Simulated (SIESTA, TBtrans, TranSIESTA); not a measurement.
# Green-function transport: H2 between adatoms on two Pt(111) faces, 3 x 3 cell (relaxed at zero bias, lead layers held), part 3 of 4

The experiment to be met: platinum break junctions in hydrogen at 4.2 K show a sharp histogram peak just below 1 G0, assigned to one H2 molecule in the contact (Measurement of the conductance of a hydrogen molecule (2002), arXiv cond-mat/0208407). Aim: how much does the transmission of H2 between adatoms on two Pt(111) faces, 3 x 3 cell (relaxed at zero bias, lead layers held) hang on the level of theory, and what does each level cost? The current runs along the third cell vector; the first and last atoms are layers of the leads.

SIESTA 5.4.2, TBtrans 5.4.2 and TranSIESTA 5.4.2; PBE, numerical atomic orbitals (SZP), PseudoDojo norm-conserving files converted to PSML; other levels are named step by step (the session's first sound run).

So far, conductance (G₀): step 5 (T(E) at 0 V, case PBE, SZP, periodic) 0.901; step 7 (case basis SZ) 0.971. Also open channels of the lead: step 5 16.2.

**8. Self-consistent junction, 0 V, case basis DZP**

This step: PBE, numerical atomic orbitals (DZP), PseudoDojo norm-conserving files converted to PSML; periodic run of the junction (SIESTA 5.4.2).

Changed here: basis DZP. A smaller basis is cheaper as a rule and a larger one more complete; the conductance shows what that is worth. The electrode was run again at this level first.

The input, DEV.fdf:

```
SystemLabel DEV
NumberOfAtoms 76
NumberOfSpecies 2
%block ChemicalSpeciesLabel
  1 78 Pt
  2 1 H
%endblock ChemicalSpeciesLabel
LatticeConstant 1.0 Ang
%block LatticeVectors
  8.421642 0.000000 0.000000
  4.210821 7.293356 0.000000
  0.000000 0.000000 24.570309
%endblock LatticeVectors
AtomicCoordinatesFormat Ang
%block AtomicCoordinatesAndAtomicSpecies
  0.000000 0.000000 1.146040 1
  1.403607 2.431119 1.146040 1
  2.807214 4.862237 1.146040 1
  2.807214 0.000000 1.146040 1
  4.210821 2.431119 1.146040 1
  5.614428 4.862237 1.146040 1
  5.614428 0.000000 1.146040 1
  7.018035 2.431119 1.146040 1
  8.421642 4.862237 1.146040 1
  1.403607 0.810373 3.438121 1
  2.807214 3.241491 3.438121 1
  4.210821 5.672610 3.438121 1
  4.210821 0.810373 3.438121 1
  5.614428 3.241491 3.438121 1
  7.018035 5.672610 3.438121 1
  7.018035 0.810373 3.438121 1
  8.421642 3.241491 3.438121 1
  9.825249 5.672610 3.438121 1
  2.807214 1.620746 5.730201 1
  4.210821 4.051864 5.730201 1
  5.614428 6.482983 5.730201 1
  5.614428 1.620746 5.730201 1
  7.018035 4.051864 5.730201 1
  8.421642 6.482983 5.730201 1
  8.421642 1.620746 5.730201 1
  9.825249 4.051864 5.730201 1
  11.228856 6.482983 5.730201 1
  4.210812 2.431114 7.744647 1
  4.210824 2.431121 9.395677 2
  4.210818 2.431117 10.590419 2
  4.210830 2.431124 12.241331 1
  1.403607 0.810373 14.255946 1
  2.807214 3.241491 14.255946 1
  4.210821 5.672610 14.255946 1
  4.210821 0.810373 14.255946 1
  5.614428 3.241491 14.255946 1
  7.018035 5.672610 14.255946 1
  7.018035 0.810373 14.255946 1
  8.421642 3.241491 14.255946 1
  9.825249 5.672610 14.255946 1
  2.807214 1.620746 16.548027 1
  4.210821 4.051864 16.548027 1
  5.614428 6.482983 16.548027 1
  5.614428 1.620746 16.548027 1
  7.018035 4.051864 16.548027 1
  8.421642 6.482983 16.548027 1
  8.421642 1.620746 16.548027 1
  9.825249 4.051864 16.548027 1
  11.228856 6.482983 16.548027 1
  0.000000 0.000000 18.840108 1
  1.403607 2.431119 18.840108 1
  2.807214 4.862237 18.840108 1
  2.807214 0.000000 18.840108 1
  4.210821 2.431119 18.840108 1
  5.614428 4.862237 18.840108 1
  5.614428 0.000000 18.840108 1
  7.018035 2.431119 18.840108 1
  8.421642 4.862237 18.840108 1
  1.403607 0.810373 21.132188 1
  2.807214 3.241491 21.132188 1
  4.210821 5.672610 21.132188 1
  4.210821 0.810373 21.132188 1
  5.614428 3.241491 21.132188 1
  7.018035 5.672610 21.132188 1
  7.018035 0.810373 21.132188 1
  8.421642 3.241491 21.132188 1
  9.825249 5.672610 21.132188 1
  2.807214 1.620746 23.424269 1
  4.210821 4.051864 23.424269 1
  5.614428 6.482983 23.424269 1
  5.614428 1.620746 23.424269 1
  7.018035 4.051864 23.424269 1
  8.421642 6.482983 23.424269 1
  8.421642 1.620746 23.424269 1
  9.825249 4.051864 23.424269 1
  11.228856 6.482983 23.424269 1
%endblock AtomicCoordinatesAndAtomicSpecies
XC.Functional GGA
XC.Authors PBE
PAO.BasisSize DZP
PAO.EnergyShift 0.01 Ry
PAO.SplitNorm 0.15
Mesh.Cutoff 300 Ry
ElectronicTemperature 300 K
Spin non-polarized
MaxSCFIterations 200
SCF.MustConverge true
SCF.DM.Tolerance 0.0001
SCF.H.Tolerance 0.001 eV
SCF.Mixer.Method Pulay
SCF.Mixer.Weight 0.05
SCF.Mixer.History 10
WriteMullikenPop 1
%block kgrid.MonkhorstPack
  4 0 0 0.0
  0 4 0 0.0
  0 0 2 0.0
%endblock kgrid.MonkhorstPack
%block TS.Elecs
  Left
  Right
%endblock TS.Elecs
%block TS.Elec.Left
  HS ELEC.TSHS
  chemical-potential Left
  semi-inf-direction -A3
  electrode-position 1
  bulk false
  Eta 0.0001 eV
  Out-of-core true
  tbt.Out-of-core false
%endblock TS.Elec.Left
%block TS.Elec.Right
  HS ELEC.TSHS
  chemical-potential Right
  semi-inf-direction +A3
  electrode-position end -1
  bulk false
  Eta 0.0001 eV
  Out-of-core true
  tbt.Out-of-core false
%endblock TS.Elec.Right
%block TS.ChemPots
  Left
  Right
%endblock TS.ChemPots
%block TS.ChemPot.Left
  mu V/2
  contour.eq
    begin
      C-Left
      T-Left
    end
%endblock TS.ChemPot.Left
%block TS.Contour.C-Left
  part circle
  from -120.0 eV + V/2 to -10 kT + V/2
  points 40
  method g-legendre
%endblock TS.Contour.C-Left
%block TS.Contour.T-Left
  part tail
  from prev to inf
  points 10
  method g-fermi
%endblock TS.Contour.T-Left
%block TS.ChemPot.Right
  mu -V/2
  contour.eq
    begin
      C-Right
      T-Right
    end
%endblock TS.ChemPot.Right
%block TS.Contour.C-Right
  part circle
  from -120.0 eV - V/2 to -10 kT - V/2
  points 40
  method g-legendre
%endblock TS.Contour.C-Right
%block TS.Contour.T-Right
  part tail
  from prev to inf
  points 10
  method g-fermi
%endblock TS.Contour.T-Right
TS.Elecs.Neglect.Principal true
TS.Contours.Eq.Pole 2.5 eV
%block TS.Contours.nEq
  neq
%endblock TS.Contours.nEq
%block TS.Contour.nEq.neq
  part line
  from -|V|/2 - 5 kT to |V|/2 + 5 kT
  delta 0.02 eV
  method mid-rule
%endblock TS.Contour.nEq.neq
SaveElectrostaticPotential true
DM.UseSaveDM true
SolutionMethod diagon
TS.HS.Save true
```

Command:

```sh
$ OMP_NUM_THREADS=1 mpirun -n 8 siesta DEV.fdf > dzp.scf0.out
```

Log:

```text
[...]
initatomlists: Number of atoms, orbitals, and projectors:     76  1416  2378
siesta: k-grid: Number of k-points = 23
Attempting to read DM from file... Failed...
InitMesh: MESH = 80 x 80 x 256 = 1638400
[...]
iscf     Eharris(eV)        E_KS(eV)     FreeEng(eV)     dDmax    Ef(eV) dHmax(eV)
[...]
scf:   30  -262898.339361  -262898.339371  -262898.692313  0.000047 -2.852129  0.002525
   scf:   31  -262898.339380  -262898.339375  -262898.692314  0.000042 -2.852301  0.001700
   scf:   32  -262898.339386  -262898.339381  -262898.692316  0.000055 -2.852474  0.001129
   scf:   33  -262898.339409  -262898.339395  -262898.692317  0.000082 -2.852713  0.000616
[...]
SCF Convergence by DM+H criterion
max |DM_out - DM_in|         :     0.0000820367
max |H_out - H_in|      (eV) :     0.0006160960
SCF cycle converged after 33 iterations
siesta:         Total = -262898.339395
siesta:         Fermi =      -2.852713
dhscf: Vacuum level (max, mean) =    2.409255    2.366396 eV
Job completed
```

Run time: 44 min. Hardware: 8 MPI ranks of Arm Neoverse N1, shared host; peak memory 2.3 GiB.

The largest force on an atom between the electrode layers is 1.1 eV/Å; atoms there that the relaxation held count too.

**9. Transmission at zero bias, case basis DZP**

This step: PBE, numerical atomic orbitals (DZP), PseudoDojo norm-conserving files converted to PSML; Hamiltonian of the periodic cell between leads' self-energies (TBtrans 5.4.2).

The input, TBT.fdf:

```
TS.Voltage 0 eV
TBT.HS DEV.TSHS
%block TBT.k
  4 0 0 0.0
  0 4 0 0.0
  0 0 1 0.0
%endblock TBT.k
%block TBT.Contour.line
  from -1.02 eV to 1.02 eV
  delta 0.04 eV
  method mid-rule
%endblock TBT.Contour.line
TBT.T.Bulk true
TBT.DOS.Gf true
TBT.T.Eig 5
TBT.Elecs.Eta 0.0001 eV
%include DEV.fdf
```

Command:

```sh
$ OMP_NUM_THREADS=1 mpirun -n 8 tbtrans TBT.fdf > dzp.tbt0.out
```

Log:

```text
[set-up: chosen lines alone; mixer, timer, moment and ruler lines and repeats of a warning are left out throughout]
                           *  WELCOME TO TBtrans  *
reinit: Reading from file TBT.fdf
reinit: System Label: DEV
tbt: Number of transport k-points = 10
tbt: Electronic temperature (reference)             =  300.0000 K
tbt: No applied bias
tbt:           >> Electrodes <<
tbt: >> Left
tbt:   Chemical shift                               =    0.000000 eV
tbt:   Electronic temperature                       =  300.000000 K
[...]
tbt:   Electronic temperature                       =  300.000000 K
tbt:   Electrode self-energy imaginary Eta          =  0.1000E-03 eV
ts:              >> TBtrans contour <<
 Left principal cell is perfect!
 Right principal cell is perfect!
Region (22): [A]-device
  [ 28 -- 49 ]
  [ 1 -- 27 ]
  [ 28 -- 31 ]
  [ 50 -- 76 ]
  [ 31 -- 49 ]
Region (2): [TRI] device region
tbt: [memory] sum of electrode and sparse: 60.686 MB
tbt: Estimated file size of DEV.TBT.nc: 2.784 MB
[...]
Currents (ensure entire Fermi function window):
Left -> Right, V [V] / I [A]:  0.00000     V /  0.00000     A
Left -> Right, V [V] / P [W]:  0.00000     V /  0.00000     W
```

Elapsed: 25 min, on 8 MPI ranks; peak memory 1.4 GiB.

One spin. Table of transmission by energy, zero at the Fermi level:

| energy (eV) | transmission |
| --- | --- |
| -1.000 | 0.438 |
| -0.920 | 0.314 |
| -0.800 | 0.698 |
| -0.720 | 0.574 |
| -0.600 | 0.665 |
| -0.520 | 0.654 |
| -0.440 | 0.837 |
| -0.320 | 0.979 |
| -0.280 | 0.996 |
| -0.240 | 0.991 |
| -0.160 | 0.927 |
| -0.040 | 0.916 |
| 0.000 | 0.912 |
| 0.040 | 0.919 |
| 0.160 | 0.921 |
| 0.240 | 0.947 |
| 0.320 | 0.947 |
| 0.440 | 0.948 |
| 0.520 | 0.945 |
| 0.600 | 0.957 |
| 0.720 | 0.905 |
| 0.800 | 0.883 |
| 0.920 | 0.851 |
| 1.000 | 0.830 |

The conductance is 0.913 G0, 1.3 % over that of the case PBE, SZP, periodic. The largest eigenchannels at the Fermi level pass 0.89 and 0.015 (means over the transverse mesh).

**10. The junction at zero bias, case functional LDA**

This step: LDA, numerical atomic orbitals (SZP), PseudoDojo norm-conserving files converted to PSML; periodic run of the junction (SIESTA 5.4.2).

Changed here: functional LDA. The functional moves the levels of the channel against the Fermi level. The electrode was run again at this level first.

Edit DEV.fdf of step 8 so:

```diff
@@ -92,5 +92,5 @@
 %endblock AtomicCoordinatesAndAtomicSpecies
-XC.Functional GGA
-XC.Authors PBE
-PAO.BasisSize DZP
+XC.Functional LDA
+XC.Authors PW92
+PAO.BasisSize SZP
 PAO.EnergyShift 0.01 Ry
```

Command:

```sh
$ OMP_NUM_THREADS=1 mpirun -n 8 siesta DEV.fdf > lda.scf0.out
```

Log:

```text
[...]
initatomlists: Number of atoms, orbitals, and projectors:     76   970  2378
siesta: k-grid: Number of k-points = 23
Attempting to read DM from file... Failed...
InitMesh: MESH = 80 x 80 x 256 = 1638400
[...]
iscf     Eharris(eV)        E_KS(eV)     FreeEng(eV)     dDmax    Ef(eV) dHmax(eV)
[...]
scf:   30  -263065.666489  -263065.666496  -263066.022354  0.000026 -3.268615  0.001336
   scf:   31  -263065.666499  -263065.666497  -263066.022356  0.000042 -3.268631  0.001264
   scf:   32  -263065.666500  -263065.666499  -263066.022357  0.000029 -3.268639  0.001020
   scf:   33  -263065.666496  -263065.666498  -263066.022357  0.000019 -3.268610  0.000938
[...]
SCF Convergence by DM+H criterion
max |DM_out - DM_in|         :     0.0000193889
max |H_out - H_in|      (eV) :     0.0009375093
SCF cycle converged after 33 iterations
siesta:         Total = -263065.666498
siesta:         Fermi =      -3.268610
dhscf: Vacuum level (max, mean) =    2.300978    2.263861 eV
Job completed
```

Run time: 18 min. Hardware: 8 MPI ranks; peak memory 2 GiB.

The largest force on an atom between the electrode layers is 1.1 eV/Å; atoms there that the relaxation held count too.

**11. Transmission at zero bias, case functional LDA**

This step: LDA, numerical atomic orbitals (SZP), PseudoDojo norm-conserving files converted to PSML; Hamiltonian of the periodic cell between leads' self-energies (TBtrans 5.4.2).

TBT.fdf is that of step 9.

Command:

```sh
$ OMP_NUM_THREADS=1 mpirun -n 8 tbtrans TBT.fdf > lda.tbt0.out
```

Log:

```text
[set-up: chosen lines alone; mixer, timer, moment and ruler lines and repeats of a warning are left out throughout]
                           *  WELCOME TO TBtrans  *
reinit: Reading from file TBT.fdf
reinit: System Label: DEV
tbt: Number of transport k-points = 10
tbt: Electronic temperature (reference)             =  300.0000 K
tbt: No applied bias
tbt:           >> Electrodes <<
tbt: >> Left
tbt:   Chemical shift                               =    0.000000 eV
tbt:   Electronic temperature                       =  300.000000 K
[...]
tbt:   Electronic temperature                       =  300.000000 K
tbt:   Electrode self-energy imaginary Eta          =  0.1000E-03 eV
ts:              >> TBtrans contour <<
 Left principal cell is perfect!
 Right principal cell is perfect!
Region (22): [A]-device
  [ 28 -- 49 ]
  [ 1 -- 27 ]
  [ 28 -- 30 ]
  [ 50 -- 76 ]
  [ 31 -- 49 ]
Region (2): [TRI] device region
tbt: [memory] sum of electrode and sparse: 32.552 MB
tbt: Estimated file size of DEV.TBT.nc: 1.914 MB
[...]
Currents (ensure entire Fermi function window):
Left -> Right, V [V] / I [A]:  0.00000     V /  0.00000     A
Left -> Right, V [V] / P [W]:  0.00000     V /  0.00000     W
```

It took 8.2 min on 8 MPI ranks; peak memory 0.84 GiB.

One spin. The transmission by energy, zero at the Fermi level:

energy (eV), transmission and a bar from the least value:
```
   -1.000       0.45 ####
   -0.960       0.47 ######
   -0.920       0.35 
   -0.800       0.71 ################
   -0.720       0.60 ###########
   -0.600       0.66 ##############
   -0.520       0.72 #################
   -0.440       0.82 ######################
   -0.320       0.99 #############################
   -0.280       1.00 ##############################
   -0.240       1.00 ##############################
   -0.160       0.94 ###########################
   -0.040       0.90 #########################
    0.000       0.91 ##########################
    0.040       0.91 ##########################
    0.160       0.91 ##########################
    0.240       0.93 ###########################
    0.320       0.94 ###########################
    0.440       0.95 ############################
    0.520       0.95 ############################
    0.600       0.95 ############################
    0.680       0.98 #############################
    0.720       0.92 ##########################
    0.800       0.90 #########################
    0.920       0.87 ########################
    1.000       0.85 #######################
```

The conductance is 0.906 G0, within 0.5 % of that of the case PBE, SZP, periodic. The largest eigenchannels at the Fermi level pass 0.88 and 0.017 (means over the transverse mesh).

**12. Transmission at zero bias, case transverse k mesh 1×1**

This step: PBE, numerical atomic orbitals (SZP), PseudoDojo norm-conserving files converted to PSML; Hamiltonian of the periodic cell between leads' self-energies (TBtrans 5.4.2).

Changed here: transverse k mesh 1×1. Tunnelling and scattering vary across the zone, so the transverse mesh is tested.

Edit TBT.fdf of step 11 so:

```diff
@@ -3,4 +3,4 @@
 %block TBT.k
-  4 0 0 0.0
-  0 4 0 0.0
+  1 0 0 0.0
+  0 1 0 0.0
   0 0 1 0.0
```

Command:

```sh
$ OMP_NUM_THREADS=1 mpirun -n 8 tbtrans TBT.fdf > gamma.tbt0.out
```

Log:

```text
[set-up: chosen lines alone; mixer, timer, moment and ruler lines and repeats of a warning are left out throughout]
                           *  WELCOME TO TBtrans  *
reinit: Reading from file TBT.fdf
reinit: System Label: DEV
tbt: Number of transport k-points = 1
tbt: Electronic temperature (reference)             =  300.0000 K
tbt: No applied bias
tbt:           >> Electrodes <<
tbt: >> Left
tbt:   Chemical shift                               =    0.000000 eV
tbt:   Electronic temperature                       =  300.000000 K
[...]
tbt:   Electronic temperature                       =  300.000000 K
tbt:   Electrode self-energy imaginary Eta          =  0.1000E-03 eV
ts:              >> TBtrans contour <<
 Left principal cell is perfect!
 Right principal cell is perfect!
Region (22): [A]-device
  [ 28 -- 49 ]
  [ 1 -- 27 ]
  [ 28 -- 31 ]
  [ 50 -- 76 ]
  [ 31 -- 49 ]
Region (2): [TRI] device region
tbt: [memory] sum of electrode and sparse: 32.559 MB
tbt: Estimated file size of DEV.TBT.nc: 205.766 kB
[...]
Currents (ensure entire Fermi function window):
Left -> Right, V [V] / I [A]:  0.00000     V /  0.00000     A
Left -> Right, V [V] / P [W]:  0.00000     V /  0.00000     W
```

The job ended after 51 s (8 MPI ranks; peak memory 0.83 GiB).

One spin. Table of transmission by energy, zero at the Fermi level:

energy (eV), transmission and a bar:
```
   -1.000       0.08 ##
   -0.960       0.14 ####
   -0.880       0.12 ###
   -0.840       0.13 ####
   -0.800       0.19 ######
   -0.720       0.42 ############
   -0.680       0.54 ################
   -0.640       0.65 ###################
   -0.560       0.82 ########################
   -0.520       0.86 #########################
   -0.440       0.91 ###########################
   -0.400       1.02 ##############################
   -0.360       0.92 ###########################
   -0.280       0.90 ##########################
   -0.240       0.88 ##########################
   -0.200       0.86 #########################
   -0.120       0.77 #######################
   -0.080       0.61 ##################
   -0.040       0.53 ###############
    0.000       0.47 ##############
    0.040       0.43 #############
    0.080       0.38 ###########
    0.120       0.34 ##########
    0.200       0.29 #########
    0.240       0.25 #######
    0.280       0.23 #######
    0.360       0.20 ######
    0.400       0.20 ######
    0.440       0.19 ######
    0.520       0.20 ######
    0.560       0.22 ######
    0.640       0.41 ############
    0.680       0.84 #########################
    0.720       0.53 ###############
    0.800       0.01 
    0.840       0.00 
    0.880       0.00 
    0.960       0.00 
    1.000       0.00
```

The conductance is 0.481 G0, 0.53 times that of the case PBE, SZP, periodic. The largest eigenchannels at the Fermi level pass 0.44, 0.015 and 0.015.

**13. Self-consistent junction, 0 V**

This step: PBE, numerical atomic orbitals (SZP), PseudoDojo norm-conserving files converted to PSML; open system by non-equilibrium Green functions (TranSIESTA 5.4.2).

Changed here: open boundaries. A periodic run needs no contour and no self-energies in its cycle; at zero bias it agrees with the open one where the leads screen well.

Edit DEV.fdf of step 10 so:

```diff
@@ -92,4 +92,4 @@
 %endblock AtomicCoordinatesAndAtomicSpecies
-XC.Functional LDA
-XC.Authors PW92
+XC.Functional GGA
+XC.Authors PBE
 PAO.BasisSize SZP
@@ -102,4 +102,6 @@
 SCF.MustConverge true
-SCF.DM.Tolerance 0.0001
-SCF.H.Tolerance 0.001 eV
+SCF.DM.Tolerance 0.002
+SCF.H.Tolerance 0.03 eV
+TS.SCF.DM.Tolerance 0.0001
+TS.SCF.H.Tolerance 2.205e-04 Ry
 SCF.Mixer.Method Pulay
@@ -194,3 +196,5 @@
 DM.UseSaveDM true
-SolutionMethod diagon
-TS.HS.Save true
+SolutionMethod transiesta
+TS.Voltage 0 eV
+TS.SCF.dQ.Converge false
+TS.Contours.nEq.Eta 0.005 eV
```

Command:

```sh
$ OMP_NUM_THREADS=1 mpirun -n 8 siesta DEV.fdf > open.scf0.out
```

Log:

```text
[...]
initatomlists: Number of atoms, orbitals, and projectors:     76   970  2378
siesta: k-grid: Number of k-points = 23
ts: Voltage                                         =    0.0000 Volts
Attempting to read DM, EDM from TSDE file... Failed...
Attempting to read DM from file... Failed...
InitMesh: MESH = 80 x 80 x 256 = 1638400
[...]
iscf     Eharris(eV)        E_KS(eV)     FreeEng(eV)     dDmax    Ef(eV) dHmax(eV)
ts-scf:    1  -262927.343774  -262929.328652  -262929.328652  0.014292 -3.448932  5.326122
ts-q:   348.244   483.695     1.020   473.378     5.569 -0.171E+02
ts-scf:    2  -261360.100680  -262514.270087  -262514.270087  0.201053 -3.448932 75.920271
ts-q:   357.111   480.127     1.045   481.264     5.009 -0.444E+01
ts-scf:    3  -262871.742502  -262904.941244  -262904.941244  0.163590 -3.448932 10.336680
ts-q:   358.341   482.856     1.020   480.683     4.977 -0.112E+01
ts-scf:    4  -262938.237154  -262925.447222  -262925.447222  0.040074 -3.448932  1.306857
[...]
Total charge                  [Q]  :   1330.69148
Excess charge                [dQ]  : -3.30852E+00
siesta:         Total = -262873.085624
siesta:         Fermi =      -3.448932
dhscf: Vacuum level (max, mean) =    3.315732    3.200378 eV
Job completed
```

It took 32 min on 8 MPI ranks; peak memory 2.3 GiB.

The run finished with changed settings (negf = true); it serves as a test.

The cycle met its tolerances with 3.3 electrons missing, so this case is not a sound solution and its transmission is not used. The charge balance is the check that shows it.

(Continued in part 4 of 4.)

[Logs are printed without paths, hosts, clocks, repeated set-up lines and the standing remarks that a program may print on its own settings, such as how far it seeks lower states.]

[Hosts, paths, dates, database ids (printed as entryN), source tags and the programs' standing remarks are cut or masked in the printed files.]

[The hand estimate by Mott's formula is printed only where it lies within 25 % of the full integral.]
